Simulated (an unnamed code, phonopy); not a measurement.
# Calculated records

Grüneisen parameters and expansion of TiO2 (Anatase, I4_1/amd). The structure is tetragonal, space group I4_1/amd (No. 141). Conventional cell: a = 3.740 Å, b = 3.740 Å, c = 9.459 Å, α = 90.00°, β = 90.00°, γ = 90.00°. Nearest to Ti lie 6 O at 1.91 to 1.97 Å. Nearest to O lie 3 Ti at 1.91 to 1.97 Å. Farther neighbours and most contacts between anions are not listed. The calculation used DFT LDA, scalar-relativistic, plane waves, PAW; PAW set soft_1 in the unnamed code and phonopy 4.10.0, with cutoff 420 eV, 12×12×12 k-mesh, fixed occupations, search for lower states off, 4×4×4 q-mesh, PAW set soft 1 in one of its runs. The volume expansion coefficient at 300 K is 13.65 1e-6/K, the isothermal bulk modulus at 300 K is 180.9 GPa and the C_P at 300 K is 18.57 J/mol-atom/K. The Grüneisen parameter at 300 K is 0.893 and the mean mode Grüneisen parameter at 300 K is 0.832. It took 14 runs, 5.5 min in all on 1 × NVIDIA GB200 with 18 threads of Arm Neoverse V2, shared host (the runs of this entry). Near room temperature TiO2 (Anatase) expands by 13.7 × 10⁻⁶/K in volume by LDA, with C_P = 18.6 J/(mol K) per mole of atoms and B_T = 181 GPa. Between 300 and 1250 K the bulk modulus falls by 23 % and the Grüneisen parameter grows; in this range the quasi-harmonic approximation, which lacks anharmonicity at fixed volume, tends to overshoot. The program's warnings: phonon interpolation lacks quadrupole term.

```xyz
6
Lattice="-1.8699 1.8699 4.7293 1.8699 -1.8699 4.7293 1.8699 1.8699 -4.7293" Properties=species:S:1:pos:R:3 pbc="T T T"
Ti    0.0000    0.0000    0.0000
Ti    0.0000    1.8699    2.3646
O     0.0000    0.0000    1.9668
O     0.0000    1.8699    4.3315
O     0.0000    1.8699    0.3978
O     0.0000    0.0000    7.4917
```

[Logs are printed without paths, hosts, clocks, repeated set-up lines and the standing remarks that a program may print on its own settings, such as how far it seeks lower states.]

[Hosts, paths, dates, database ids (printed as entryN), source tags and the programs' standing remarks are cut or masked in the printed files.]

[A step with changed settings may run another functional than the one named; its input shows which.]
